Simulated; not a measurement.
# The valence band of RbNO3 as photoemission sees it, part 3 of 3

Wanted: projected DOS of RbNO3, weighted into photoemission and X-ray emission spectra, at several levels of theory.

DFT, LDA, plane-wave PAW, default files, scalar-relativistic (the session's first sound run).

So far. Step 3 (With PBEsol): At this level the gap is 2.98 eV on the path. Step 4 (With r²SCAN): At this level the gap is 3.51 eV on the path.

**5. Norm-conserving files**

This step: DFT, LDA, plane waves, norm-conserving files, scalar-relativistic.

Norm-conserving files need a higher cutoff and test the potentials from another side.

Input file input.yaml:

```yaml
crystal:
  lattice:
    - [3.0800599546, 1.7782734439, 3.0863364188]
    - [-3.0800599546, 1.7782734439, 3.0863364188]
    - [0.0, -3.5565468878, 3.0863364188]
  atoms:
    - { symbol: Rb, position: [0.5, 0.5, 0.5] }
    - { symbol: O, position: [0.793427, 0.206573, 0.0] }
    - { symbol: O, position: [0.206573, 0.0, 0.793427] }
    - { symbol: O, position: [0.0, 0.793427, 0.206573] }
    - { symbol: "N", position: [0.0, 0.0, 0.0] }
kpoints:
  mp_grid: { grid: [6, 6, 6] }
  band_path:
    path:
      - [[0.0, 0.0, 0.0], [0.5, 0.5, 0.5], [0.612014, 0.387986, 0.5]]
      - [[0.5, -0.387986, 0.387986], [0.5, 0.0, 0.0], [0.0, 0.0, 0.0], [0.443993, -0.443993, 0.0]]
      - [[0.556007, 0.0, 0.443993], [0.5, 0.0, 0.5], [0.0, 0.0, 0.0]]
    npoints: 12
scf:
  occupations: { method: fermi_dirac, width: 0.02 }
  n_extra_bands: 14
hamiltonian:
  xc: lda
  pseudopotentials: { kind: nc }
output:
  forces: true
  stress: true
  dos:
    projected: true
    de: 0.05
    e_range: [-30, 12]
    nscf_kmesh: { grid: [10, 10, 10] }
  fatbands: true
```

The run is started by

```sh
$ dft run input.yaml --threads 2 --pin off --max-ram 4096MiB --backend cpu --events-out ev --progress --plain --runs-dir out
```

Numbers of over 12 decimals in the logs are rounded to 6 here.

What it wrote:

```text
[...]
Crystal: 5 atoms, lattice volume = 101.427 Å³
Basis set: ecut = 1142.878222 eV, 8855 PW (Γ)
Bands: 30, of which v1, the nominal top of the filled ones, is band 16 counted from 1 (15 counted from 0)
Symmetry: 6 space group operations
[...]
k-points: 32 of 216 (time reversal used)
[...]
SCF iter   1: F=—  HF=-2369.755315 eV  |F-HF|=—  |Δ(HF+E_count)|=         —  Δρ=9.55e-2  dr2=1.24e1  ethr=3.10e-3  ⟨swp⟩=6.9  Hψ=5736  notcnv=0  defer=42
[...]
SCF iter   8: F=-2365.281249 eV  HF=-2365.281249 eV  |F-HF|=6.18e-8  |Δ(HF+E_count)|=   2.54e-6  Δρ=8.85e-6  dr2=5.72e-8  ethr=3.13e-10  ⟨swp⟩=13.3  Hψ=7583  notcnv=0
SCF 1 converged in 8 iterations: F = -2365.281249 eV  dr2 = 5.72e-8
[...]
SCF converged after 8 iterations
Free energy (F): -2365.281249 eV
[...]
Internal energy: -2365.281249 eV  (E = F + TS)
E sigma→0 (E₀):  -2365.281249 eV
Fermi energy:    2.238156 eV
[...]
--- Forces (eV/Å), atoms counted from 1 ---
  atom   1  Rb     0.00000000     0.00000000    -0.00000000
  atom   2  O      1.23193925     0.00000000     0.00000000
  atom   3  O     -0.61596963    -1.06689069    -0.00000000
  atom   4  O     -0.61596963     1.06689069     0.00000000
  atom   5  N      0.00000000     0.00000000    -0.00000000
  max |Σ_I F_I| component: 1.04e-17 eV/Å
--- Stress (GPa, compression-positive) ---
       -6.736651       0.000000      -0.000000
        0.000000      -6.736651      -0.000000
       -0.000000       0.000000      -1.263964
  P = ⅓ Tr σ = -4.9124 GPa (-49.124 kbar)
--- Band table (eV; the first three rows and the last of 32) ---
  k-point 0: bands = [... 12 lower, -1.1069, -1.0069, -1.0069, 0.7863, 4.5126, 5.0070, 7.9903, 7.9903, ... 10 higher]
  k-point 1: bands = [... 12 lower, -1.1083, -1.0615, -0.8850, 0.7566, 4.4170, 5.3558, 7.8847, 8.0750, ... 10 higher]
  k-point 2: bands = [... 12 lower, -1.1404, -1.0529, -0.7473, 0.6965, 4.2854, 6.1716, 7.6907, 7.9531, ... 10 higher]
  k-point 31: bands = [... 12 lower, -1.2218, -0.6313, -0.6313, 0.6240, 3.6328, 8.1026, 8.5079, 9.2227, ... 10 higher]
```

It took 1.8 min on 2 threads of Arm Neoverse V2, shared host; peak memory 0.96 GiB; 3.5 min of CPU time.

Numbers from this step:

```
free energy                                    : -2365.2812 eV
Fermi energy                                   : 2.238 eV
pressure                                       : -4.912 GPa
gap on the k-mesh                              : 2.847 eV
share of occupied states in no projected shell : 0.0063 of the occupied states in the window
gap on the path                                : 2.846 eV
least direct gap on the path                   : 3.009 eV
```

Electronic bands along the path, in eV, zero at the valence-band maximum; v1 is the highest filled band, c1 the lowest empty one:

```csv
point,v4,v3,v2,v1,c1,c2
Γ,-1.89,-1.79,-1.79,0.00,3.73,4.22
halfway,-2.01,-1.73,-1.35,-0.09,3.15,5.81
T,-2.01,-1.42,-1.42,-0.16,2.85,7.32
halfway,-2.00,-1.44,-1.42,-0.15,2.88,7.30
H2,-1.98,-1.51,-1.43,-0.12,2.98,7.25
jump to H0,-1.98,-1.51,-1.43,-0.12,2.98,7.25
halfway,-1.91,-1.76,-1.45,-0.04,3.38,6.66
L,-1.94,-1.83,-1.47,-0.12,3.44,6.33
halfway,-1.91,-1.84,-1.60,-0.06,3.56,4.94
Γ,-1.89,-1.79,-1.79,0.00,3.73,4.22
halfway,-1.90,-1.77,-1.59,-0.07,3.54,5.30
S0,-1.94,-1.81,-1.38,-0.01,3.34,6.25
jump to S2,-1.94,-1.81,-1.38,-0.01,3.34,6.25
halfway,-1.94,-1.82,-1.38,-0.01,3.34,6.26
F,-1.94,-1.83,-1.37,-0.01,3.33,6.26
halfway,-1.97,-1.81,-1.48,-0.05,3.43,5.40
Γ,-1.89,-1.79,-1.79,0.00,3.73,4.22
```

Of the projections kept (Rb s, Rb p, O s, O p, N s, N p, not projected), the largest for each band there; the rest of the weight can lie on other orbitals:

```csv
point,v4,v3,v2,v1,c1,c2
Γ,O p 0.98,O p 0.99,O p 0.99,O p 0.99,O p 0.61,Rb s 0.78
T,O p 0.98,O p 0.99,O p 0.99,O p 0.99,O p 0.52,not projected 0.67
H2,O p 0.98,O p 0.98,O p 0.99,O p 0.99,O p 0.55,not projected 0.91
H0,O p 0.98,O p 0.98,O p 0.99,O p 0.99,O p 0.55,not projected 0.91
L,O p 0.98,O p 0.98,O p 0.99,O p 0.99,O p 0.58,Rb s 0.74
Γ,O p 0.98,O p 0.99,O p 0.99,O p 0.99,O p 0.61,Rb s 0.78
```

The electronic bands as a text plot (rows in eV, shown from -8.0 to 4.2 only; labels by their first letter):

```
    4.0 |+                               ++
    3.5 | +++++           +++++++++++++++  ++++++++++++++++++++++
    2.9 |      +++++++++++
    2.4 |
    1.9 |
    1.4 |
    0.9 |
    0.4 |
   -0.1 |********************************************************
   -0.6 |
   -1.1 |      ******                                ***
   -1.6 |********************************************************
   -2.1 |********************************************************
   -2.7 |
   -3.2 |
   -3.7 |
   -4.2 |
   -4.7 |
   -5.2 |
   -5.7 |
   -6.2 |
   -6.7 |********************************************************
   -7.2 |******             ***    ******************************
   -7.7 |      *************   ****
         Γ           T H|H       L       Γ         S|SF         Γ
```

This run's widths, added to any smearing of the DOS itself: Gaussian 0.45 eV, Lorentzian 0.2 eV plus 0.05 an eV of depth. Intensity against binding energy, zero at the valence-band maximum; values in % of the maximum within 13 eV:

```csv
binding energy (eV),150 eV,1486.7 eV,5950 eV,9251.7 eV
-1,1.76,0.388,0.284,0.293
0,39.1,3.49,0.880,0.707
1,16.8,1.76,0.647,0.586
2,92.8,8.25,2.12,1.76
3,5.16,1.11,0.772,0.774
4,2.29,1.20,1.04,1.05
5,2.82,2.01,1.76,1.76
6,9.03,5.67,4.60,4.56
7,53.8,27.3,20.5,20.1
8,25.1,37.8,36.3,36.2
9,33.6,86.9,86.4,86.4
10,12.2,18.7,17.4,17.4
11,2.75,4.36,4.18,4.23
12,1.44,2.11,2.06,2.12
13,1.05,1.38,1.37,1.45
14,0.943,1.10,1.11,1.20
15,1.01,1.05,1.05,1.16
16,1.31,1.19,1.16,1.30
17,2.09,1.69,1.54,1.71
18,4.65,3.38,2.74,2.92
19,18.1,12.2,8.62,8.68
20,23.6,15.9,11.3,11.5
21,6.14,4.88,4.77,5.53
22,3.42,3.85,5.44,6.99
23,4.14,6.55,11.3,15.1
24,10.5,20.2,37.7,51.1
25,20.5,29.8,49.8,66.3
26,7.75,9.74,15.0,19.7
```

Spectra as before, but with a recipe of its own (widths, and in some runs the light), which changes peak heights and what is resolved: Gaussian 0.45 eV, Lorentzian 0.2 eV plus 0.05 times the binding energy, unpolarised light, analyser at 54.7°, Fermi edge at 300 K; some photon energies differ too.

The two runs compared:

```csv
quantity,this run,base run,difference
gap on the path (eV),2.8465,2.8771,-0.0306
least direct gap on the path (eV),3.0088,3.0398,-0.0310
gap on the k-mesh (eV),2.8465,2.8771,-0.0306
```

The two runs differ clearly in the gap on the path: 2.85 eV against 2.88 eV.

The gap on the path, least direct gap on the path and gap on the k-mesh move by 0.03 eV at most against the base run, so this change doesn't matter for them.

**6. Another try**

In this try the input is made faulty on purpose, to show what that does.

This step: DFT, LDA, plane-wave PAW, default files, scalar-relativistic; changed: crystal.atoms[2].position = [0.87459425, 0.12540575, -0.0], scf.max_iter = 80.

Input file input.yaml:

```yaml
crystal:
  lattice:
    - [3.0800599546, 1.7782734439, 3.0863364188]
    - [-3.0800599546, 1.7782734439, 3.0863364188]
    - [0.0, -3.5565468878, 3.0863364188]
  atoms:
    - { symbol: Rb, position: [0.5, 0.5, 0.5] }
    - { symbol: O, position: [0.793427, 0.206573, 0.0] }
    - { symbol: O, position: [0.87459425, 0.12540575, 0.0] }
    - { symbol: O, position: [0.0, 0.793427, 0.206573] }
    - { symbol: "N", position: [0.0, 0.0, 0.0] }
kpoints:
  mp_grid: { grid: [6, 6, 6] }
scf:
  occupations: { method: fermi_dirac, width: 0.02 }
  n_extra_bands: 14
  max_iter: 80
hamiltonian:
  xc: lda
  pseudopotentials: { kind: paw }
output:
  forces: true
  stress: true
  dos:
    projected: true
    de: 0.05
    e_range: [-30, 12]
    nscf_kmesh: { grid: [10, 10, 10] }
```

What it wrote:

```text
[...]
Crystal: 5 atoms, lattice volume = 101.427 Å³
Basis set: ecut = 420 eV, 1979 PW (Γ)
Bands: 30, of which v1, the nominal top of the filled ones, is band 16 counted from 1 (15 counted from 0)
Symmetry: 1 space group operations
[...]
k-points: 112 of 216 (time reversal used)
[...]
SCF iter   1: F=—  HF=-8087.963484 eV  |F-HF|=—  |Δ(HF+E_count)|=         —  Δρ=3.03e0  dr2=6.07e3  ethr=1.77e-3  ⟨swp⟩=59.8  Hψ=122763  notcnv=0  defer=474
[...]
SCF iter  13: F=-4967.726783 eV  HF=-4967.726783 eV  |F-HF|=1.29e-8  |Δ(HF+E_count)|=   1.29e-7  Δρ=8.81e-6  dr2=4.48e-8  ethr=3.13e-10  ⟨swp⟩=19.5  Hψ=35645  notcnv=0
SCF 1 converged in 13 iterations: F = -4967.726783 eV  dr2 = 4.48e-8
[...]
SCF converged after 13 iterations
Free energy (F): -4967.726783 eV
[...]
Internal energy: -4967.726719 eV  (E = F + TS)
E sigma→0 (E₀):  -4967.726751 eV
Entropy (-TS):   -0.000064 eV (-0.013 meV/atom)
Fermi energy:    5.362740 eV
[...]
--- Forces (eV/Å), atoms counted from 1 ---
  atom   1  Rb    -0.93907789     0.24175689     0.00321141
  atom   2  O  -1410.59717236     1.62533913     0.11264741
  atom   3  O   1210.33226410    -0.40669803    -0.02891381
  atom   4  O      5.80859593    -7.60584108    -0.29840181
  atom   5  N    195.39552117     6.14503521     0.21153834
  max |Σ_I F_I| component: 4.08e-4 eV/Å
--- Stress (GPa, compression-positive) ---
     1365.560924     -10.604721      -0.811576
      -10.604730      14.337463      -1.431816
       -0.811577      -1.431816      -0.422563
  P = ⅓ Tr σ = 459.8253 GPa (4598.253 kbar)
--- Band table (eV; the first three rows and the last of 112) ---
  k-point 0: bands = [... 12 lower, -5.4214, 0.7001, 0.9883, 3.5499, 5.9621, 7.2888, 7.6147, 8.9647, ... 10 higher]
  k-point 1: bands = [... 12 lower, -5.4209, 0.7322, 0.9832, 3.7222, 6.0511, 7.1441, 7.6974, 8.8653, ... 10 higher]
  k-point 2: bands = [... 12 lower, -5.4201, 0.7966, 0.9742, 4.1899, 6.0289, 6.8300, 7.8504, 8.7780, ... 10 higher]
  k-point 111: bands = [... 12 lower, -5.3235, 0.6486, 0.7866, 5.0554, 5.8453, 7.3044, 7.4106, 8.4081, ... 10 higher]
```

The job ended after 100 s (2 threads; peak memory 0.85 GiB; 3.3 min of CPU time).

Residual by cycle:

cycle, log10 residual and a bar from the least value:
```
        1        3.8 ##############################
        2        3.8 ##############################
        3        2.6 ###########################
        4        1.7 ########################
        5        1.1 #######################
        6        0.4 #####################
        8       -1.9 ###############
        9       -2.2 ##############
       10       -3.8 #########
       11       -5.1 ######
       12       -6.0 ####
       13       -7.3
```

The run finished. A setting was moved off its sound value on purpose, so it serves as a test and not as the result.

The fault put into the input: atoms that overlap (crystal.atoms[2].position = [0.87459425, 0.12540575, -0.0]).

The two runs compared:

```csv
quantity,this run,sound run,difference
free energy (eV),-4967.7,-5207.6,240
energy at zero smearing (eV),-4967.7,-5207.6,240
Fermi energy (eV),5.3627,2.2172,3.15
symmetry operations,1,6,-5
pressure (GPa),459.83,-5.3723,465
share of occupied states in no projected shell (of the occupied states in the window),0.0275,0.0065,0.021
```

The pressure changes sign: 460 GPa against -5.37 GPa.

**7. Other settings: scf.occupations.width = 0.05 and basis.ecutrho_ratio = 4**

This step: DFT, LDA, plane-wave PAW, default files, scalar-relativistic; changed: scf.occupations.width = 0.05, basis.ecutrho_ratio = 4.

Some settings are changed to see whether the read-outs move.

input.yaml, the sections that differ from step 6:

```yaml
crystal:
  lattice:
    - [3.0800599546, 1.7782734439, 3.0863364188]
    - [-3.0800599546, 1.7782734439, 3.0863364188]
    - [0.0, -3.5565468878, 3.0863364188]
  atoms:
    - { symbol: Rb, position: [0.5, 0.5, 0.5] }
    - { symbol: O, position: [0.793427, 0.206573, 0.0] }
    - { symbol: O, position: [0.206573, 0.0, 0.793427] }
    - { symbol: O, position: [0.0, 0.793427, 0.206573] }
    - { symbol: "N", position: [0.0, 0.0, 0.0] }
scf:
  occupations: { method: fermi_dirac, width: 0.05 }
  n_extra_bands: 14
basis:
  ecutrho_ratio: 4
# kpoints, hamiltonian, output: as in step 6
```

What it wrote:

```text
[...]
Crystal: 5 atoms, lattice volume = 101.427 Å³
Basis set: ecut = 420 eV, 1979 PW (Γ)
Bands: 30, of which v1, the nominal top of the filled ones, is band 16 counted from 1 (15 counted from 0)
Symmetry: 6 space group operations
[...]
k-points: 32 of 216 (time reversal used)
[...]
SCF iter   1: F=—  HF=-5207.655435 eV  |F-HF|=—  |Δ(HF+E_count)|=         —  Δρ=9.31e-3  dr2=7.36e-2  ethr=1.77e-3  ⟨swp⟩=6.0  Hψ=5089  notcnv=0  defer=40
[...]
SCF iter   7: F=-5207.632055 eV  HF=-5207.632055 eV  |F-HF|=6.94e-9  |Δ(HF+E_count)|=   1.85e-7  Δρ=2.20e-6  dr2=3.88e-9  ethr=3.13e-10  ⟨swp⟩=10.7  Hψ=5418  notcnv=0
SCF 1 converged in 7 iterations: F = -5207.632055 eV  dr2 = 3.88e-9
[...]
SCF converged after 7 iterations
Free energy (F): -5207.632055 eV
[...]
Internal energy: -5207.632055 eV  (E = F + TS)
E sigma→0 (E₀):  -5207.632055 eV
Fermi energy:    2.276302 eV
[...]
--- Forces (eV/Å), atoms counted from 1 ---
  atom   1  Rb     0.00000000     0.00000000    -0.00000000
  atom   2  O      1.46434422     0.00000000     0.00000000
  atom   3  O     -0.73217211    -1.26815930    -0.00000000
  atom   4  O     -0.73217211     1.26815930    -0.00000000
  atom   5  N      0.00000000     0.00000000    -0.00000000
  max |Σ_I F_I| component: 4.28e-16 eV/Å
--- Stress (GPa, compression-positive) ---
       -7.429701       0.000000      -0.000000
        0.000000      -7.429701      -0.000000
       -0.000000       0.000000      -1.257425
  P = ⅓ Tr σ = -5.3723 GPa (-53.723 kbar)
--- Band table (eV; the first three rows and the last of 32) ---
  k-point 0: bands = [... 12 lower, -1.1349, -1.0314, -1.0314, 0.7501, 4.5130, 4.9576, 7.9497, 7.9497, ... 10 higher]
  k-point 1: bands = [... 12 lower, -1.1373, -1.0849, -0.9085, 0.7202, 4.4152, 5.3095, 7.8450, 8.0343, ... 10 higher]
  k-point 2: bands = [... 12 lower, -1.1694, -1.0764, -0.7696, 0.6600, 4.2842, 6.1264, 7.6501, 7.9146, ... 10 higher]
  k-point 31: bands = [... 12 lower, -1.2513, -0.6527, -0.6527, 0.5873, 3.6272, 8.0671, 8.4696, 9.1784, ... 10 higher]
```

It took 14 s on 2 threads; peak memory 0.41 GiB.

This step gave:

```yaml
free_energy: -5207.6321 eV
fermi_energy: 2.276 eV
pressure: -5.372 GPa
gap_on_the_k_mesh: 2.877 eV
share_of_occupied_states_in_no_projected_shell: 0.0065 of the occupied states in the window
```

Maxima picked by a test of local sharpness, so broad peaks and shoulders can be missing; peaks within 0.45 eV of a curve's cut are left out. Valence peaks, by row:

```csv
photon energy (eV),binding energy (eV),height (% of the maximum within 13 eV),main shell,its share (%)
60,24.92,4.736,O 2s,29.37
60,19.57,9.778,O 2s,50.26
60,8.623,11.6,O 2p,43.15
60,6.873,34.45,O 2p,66.13
60,1.923,100,O 2p,99.77
60,1.473,61.23,O 2p,99.75
60,0.07277,87.22,O 2p,99.89
1487,24.72,27.48,Rb 4s,73.03
1487,19.57,18.22,O 2s,92.57
1487,8.773,100,Rb 4p,92.46
1487,6.873,29.61,O 2s,62.17
1487,1.923,9.597,O 2p,90.21
1487,0.07277,8.027,O 2p,94.19
2984,24.67,34.32,Rb 4s,83.64
2984,19.57,14.8,O 2s,89.99
2984,8.773,100,Rb 4p,94.19
2984,6.873,24.5,O 2s,59.31
2984,1.973,4.287,O 2p,76.19
5415,24.67,48.19,Rb 4s,89.62
5415,19.57,13.98,O 2s,85.8
5415,8.773,100,Rb 4p,94.76
5415,6.873,22.73,O 2s,57.59
```

Spectra as before, but with a recipe of its own (widths, and in some runs the light), which changes peak heights and what is resolved: Gaussian 0.15 eV, Lorentzian 0.05 eV plus 0.08 times the binding energy, unpolarised light, analyser at 90°, Fermi edge at 20 K; some photon energies differ too.

The two runs compared:

```csv
quantity,this run,base run,difference
gap on the k-mesh (eV),2.8771,2.8771,-7.3e-6
```

The gap on the k-mesh moves by 0.00 eV at most against the base run, and the converged energy is the same to the last digits.

**8. Summary of results**

```json
{"least gap on the mesh and the path": "2.88 eV", "strongest listed peak within 13 eV of the zero, at 1486.7 eV": "8.8 eV binding, mostly Rb 4p", "LDA (22 s on 2 threads)": "gap 2.88 eV, highest Al Kα peak within 13 eV at 8.8 eV (Rb 4p)", "PBEsol (22 s on 2 threads)": "gap 2.98 eV, highest Al Kα peak within 13 eV at 8.9 eV (Rb 4p)", "r²SCAN (46 s on 2 threads)": "gap 3.51 eV, highest Al Kα peak within 13 eV at 9.0 eV (Rb 4p)", "norm-conserving files (1.8 min on 2 threads)": "gap 2.85 eV, highest Al Kα peak within 13 eV at 8.7 eV (Rb 4p)", "other settings (14 s on 2 threads)": "gap 2.88 eV, highest Al Kα peak within 13 eV at 8.8 eV (Rb 4p)"}
```

RbNO3 is an insulator or semiconductor at the base level (gap 2.88 eV), and its valence spectrum changes with photon energy as the shells' cross sections do. At 1486.7 eV the valence spectrum has its highest listed peaks within 13 eV at 6.9 eV (O 2s) and 8.8 eV (Rb 4p). The shell named is the one with most of the intensity, cross sections included, not always the one with most states there. With PBEsol, the gap on the path moves from 2.88 to 2.98 eV. With r²SCAN, the gap on the path moves from 2.88 to 3.51 eV. With potentials nc, the gap on the path moves from 2.88 to 2.85 eV. At 40.8 eV the area is led by O 2p (71 %), at 8047.8 eV by Rb 4s (42 %), since cross sections fall faster with photon energy for shells of higher angular momentum. These are Kohn–Sham levels; self-energy shifts and satellites are missing. Each run has its own recipe for the spectra (widths, photon energies, in some runs the light), so peak heights and places can differ between runs for that reason too. The structure comes from a computed Materials Project entry, not from a measurement. Semilocal Kohn–Sham gaps are too small as a rule.

[Logs are printed without paths, hosts, clocks, repeated set-up lines and the standing remarks that a program may print on its own settings, such as how far it seeks lower states.]

[Hosts, paths, dates, database ids (printed as entryN), source tags and the programs' standing remarks are cut or masked in the printed files.]

[Maps of the electrostatic potential energy from the program leave out the sawtooth potential of an applied field or a dipole correction, so their vacuum need not be flat; work functions include it.]

[Peak lists hold at most the 14 tallest peaks of each spectrum; further lines can be left out.]
